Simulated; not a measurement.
# SiC (P6_3mc): Mg_i (void), q = +2, part 2 of 2

Aim: the structure, spin and electronic states of Mg_i (void) in SiC (P6_3mc) with charge +2. The model is a cell of 108 host atoms with 1 Mg put in.

Plane-wave PAW DFT, r2SCAN; relaxation and single points of a defect supercell at fixed charge in a uniform background.

So far: Starting point; Geometry, r2SCAN.

## (3) Single point on the relaxed structure

Level of this step: plane-wave PAW DFT, r2SCAN; single point of a charged defect supercell on the structure relaxed with r2SCAN; PAW set soft_1.

Defect states can disperse in a cell of this size, so the energy is taken again at a 2×2×2 shifted mesh, on the relaxed structure. This run also reports how far each state near the gap is spread.

The sampling is now a 2×2×2 shifted mesh.

File qp2.point/input.yaml:

```yaml
crystal:
  checkpoint: "../qp2.relax.run"
  host: checkpoint
total_charge: 2
basis:
  ecutwfc: 500
  xc_grid: 2
hamiltonian:
  xc: r2scan
  pseudopotentials: { kind: paw, paw: { folder: soft_1 } }
kpoints:
  mp_grid: { grid: [2, 2, 2], shift: [0.5, 0.5, 0.5] }
scf:
  occupations: { method: fermi_dirac, width: 0.01 }
  max_iter: 100
output:
  forces: true
  eigenvalues: true
  charged_corrections:
    epsilon: [7.09, 7.09, 7.35]
    static_epsilon: [10.43, 10.43, 10.95]
    defect_position: [0.111111, 0.222222, 0.437048]
  eigenstates: { localisation: true }
  populations: true
checkpoint:
  read: "../qp2.relax.run"
  write: "../qp2.point.run"
  compress: false
  write_wavefunctions: false
  write_every: 100000
```

Command:

```sh
$ dft run input.yaml --threads 4 --pin off --max-ram 15073MiB --backend cpu --events-out ev --progress --plain --runs-dir out
```

Numbers of over 12 decimals in the logs are rounded to 6 here.

Log:

```text
[...]
crystal.checkpoint: the structure is that of <dir>, a `relax` run, at its step 7: its result, under r2scan at a charge of 2 e; 109 atoms read, 0 with a starting moment; crystal.structure_sha256 for this input is
[...]
Crystal: 109 atoms, lattice volume = 1116.095 Å³
Basis set: ecut = 500 eV, 28399 PW (Γ), exchange–correlation on 144×144×240 points (8 copies of the dense FFT grid, shifted against one another)
Bands: 329, of which v1, the nominal top of the filled ones, is band 220 counted from 1 (219 counted from 0)
Symmetry: 1 space group operations
[...]
k-points: 4 of 8 (time reversal used)
[...]
Stability of the state it starts from, as read at its close in the unpolarized treatment: not read negative (Ritz values of 1 − χ₀K, real part plus size of imaginary part, from 0.93 to 1.5, by its mixing steps under no symmetry)
[...]
SCF iter   6: F=-50075.031542 eV  HF=-50075.031542 eV  |F-HF|=9.68e-9  |Δ(HF+E_count)|=   6.39e-8  Δρ=1.70e-6  dr2=3.48e-8  dr2_τ=3.43e-9  ethr=2.27e-11  ⟨swp⟩=11.5  Hψ=6574  notcnv=0
SCF 1 converged in 6 iterations: F = -50075.031542 eV  dr2 = 3.48e-8
[...]
SCF converged after 6 iterations
Free energy (F): -50075.031542 eV
[...]
Internal energy: -50075.031542 eV  (E = F + TS)
E sigma→0 (E₀):  -50075.031542 eV
Fermi energy:    10.828237 eV
[...]
--- Forces (eV/Å), atoms counted from 1 ---
  atom   1  Si     0.04500596    -0.02462222     0.03553189
  atom   2  Si     0.00278254     0.00117595    -0.00309882
  [... 2 atoms left out ...]
  atom   5  Si     0.06628212     0.03927750     0.02531579
  [... 2 atoms left out ...]
  atom   8  C      0.06736582     0.05702260     0.00531132
  [... 2 atoms left out ...]
  atom  11  C     -0.03373901     0.01836318    -0.02666869
  [... 5 atoms left out ...]
  atom  17  Si     0.03515832    -0.02265142     0.01517936
  [... 2 atoms left out ...]
  atom  20  C      0.05548283    -0.03291963    -0.01796554
  [... 2 atoms left out ...]
  atom  23  C     -0.02022528     0.00696242    -0.01746812
  [... 29 atoms left out ...]
  atom  53  Si    -0.00300986    -0.08145548     0.02177685
  [... 2 atoms left out ...]
  atom  56  C     -0.01315110    -0.08146337     0.00390372
  [... 26 atoms left out ...]
  atom  83  C     -0.01715919     0.01397084    -0.01586267
  [... 25 atoms left out ...]
  atom 109  Mg     0.02503574    -0.01644445    -0.01331001
  max |Σ_I F_I| component: 4.84e-2 eV/Å
[...]
F Makov-Payne    = n/a  (the rows are of the electrons' constant alone; dft place-levels tells what screens the charge)
[...]
--- Band table (eV) ---
[...]
[... further k-points left out ...]
--- Löwdin populations: 109 sites ---
  site symbol       q [e]
     0     Si      2.9179
     1     Si      3.0046
  [... 2 atoms left out ...]
     4     Si      3.0590
  [... 2 atoms left out ...]
     7      C      5.0485
  [... 2 atoms left out ...]
    10      C      4.9846
  [... 5 atoms left out ...]
    16     Si      3.0588
  [... 2 atoms left out ...]
    19      C      5.0486
  [... 2 atoms left out ...]
    22      C      4.9851
  [... 29 atoms left out ...]
    52     Si      3.0590
  [... 2 atoms left out ...]
    55      C      5.0486
  [... 26 atoms left out ...]
    82      C      4.9852
  [... 25 atoms left out ...]
   108     Mg      8.2694
  spilling = 0.010124 (of n_electrons = 440.000000)
```

The job ended after 3.5 min (4 threads of Arm Neoverse V1, shared host; peak memory 8 GiB).

The column dr2 measures how far the density is from self-consistency, as an energy; F and HF (Harris–Foulkes) agree once it is small.

Under r2SCAN at a 2×2×2 shifted mesh the largest force component on this structure is 0.08 eV/Å.

From eigenstates.tsv, first k-point; energies on the run's zero. The participation number counts the atoms that a state is spread over, of 109; bands count from 0.

```
spin  band  energy (eV)  occupation  participation  largest share on  share
both   214        8.894        2.00           56.0               C67   0.04
both   215        8.910        2.00           60.3               C58   0.04
both   216        9.087        2.00           77.3               C55   0.02
both   217        9.110        2.00           74.9               C48   0.02
both   218        9.225        2.00           65.7                C7   0.03
both   219        9.341        2.00           65.2               C72   0.03
both   220       12.286        0.00           73.7              Si53   0.03
both   221       12.323        0.00           87.3              Si17   0.02
both   222       12.586        0.00           81.8               Si2   0.02
both   223       12.630        0.00           84.7              Si14   0.02
both   224       12.877        0.00           97.3              Si17   0.02
```

Under r2SCAN at the first k-point of a 2×2×2 shifted mesh, the highest filled state is spread over 65 of 109 atoms, and the lowest empty one, 2.95 eV above it, is spread over 74 of 109 atoms.

Valence electrons by atom (Löwdin), nearest atoms first, with the excess over far atoms of the same element, which can also hold differences between inequivalent host sites (the log counts sites from 0):

```
 atom  distance from the centre (Å)  electrons  excess
Mg109                          0.04      8.269       -
  C56                          2.03      5.049   0.079
   C8                          2.04      5.049   0.079
  C20                          2.04      5.049   0.079
 Si53                          2.21      3.059   0.132
 Si17                          2.22      3.059   0.132
  Si5                          2.22      3.059   0.132
  C11                          2.36      4.985   0.015
```

From the caveats of place-levels on the r2SCAN run of this state at a 2×2×2 shifted mesh, each cut to its opening words:

- charge +2: how wide its charge is, is not read beside other atoms or cores, and a band state would take no correction

## (4) Outcome

| Quantity | Value |
| --- | --- |
| charge | +2 |
| total moment | none, the run has no spin polarisation |
| energy gained in the first finished relaxation of this state as set up | 7.94 eV, from the start as set up |
| largest displacement from the places given at the start | 0.21 Å |
| neighbours of Mg109 | C 2.02, C 2.02, C 2.02, Si 2.24, Si 2.24, Si 2.24 Å |
| highest filled state at the first k-point | spread over 65 of 109 atoms |
| lowest empty state at the first k-point | 2.95 eV above it, spread over 74 of 109 atoms |

**Reading.** At charge +2 the cell relaxes by 7.94 eV from its start (a figure that depends in part on that start) in its first finished relaxation; after the last one (r2SCAN) atoms stand up to 0.21 Å from the places given at the start; at the first k-point the highest filled state is spread over 65 of 109 atoms and the lowest empty one lies 2.95 eV above it. place-levels (r2SCAN) holds charge +2 at 0 μB, and puts (+2/+1) at 2.14 eV above the valence top, with a gap of 2.37 eV. The energy fell by 7.943 eV from the randomly displaced start; against the sites as typed, Si17 ends farthest off, by 0.21 Å, once the mean shift is taken out. Against a neutral run at the same places, place-levels reads the difference in charge as wide (3.45 Å where it is widest against the cell, wide from 1.39 Å); the carrier so read can be that of either run. Limits: r2SCAN makes the gap too small and tends to spread out bound carriers.

[Logs are printed without paths, hosts, clocks, repeated set-up lines and the standing remarks that a program may print on its own settings, such as how far it seeks lower states.]

[Hosts, paths, dates, database ids (printed as entryN), source tags and the programs' standing remarks are cut or masked in the printed files.]

[A defect's name tells the site on which it was built; relaxed atoms can leave that site.]

[For some hosts the program warned that the k-mesh of the response run may be too coarse for force constants and the static dielectric constant; such warnings are not shown here.]
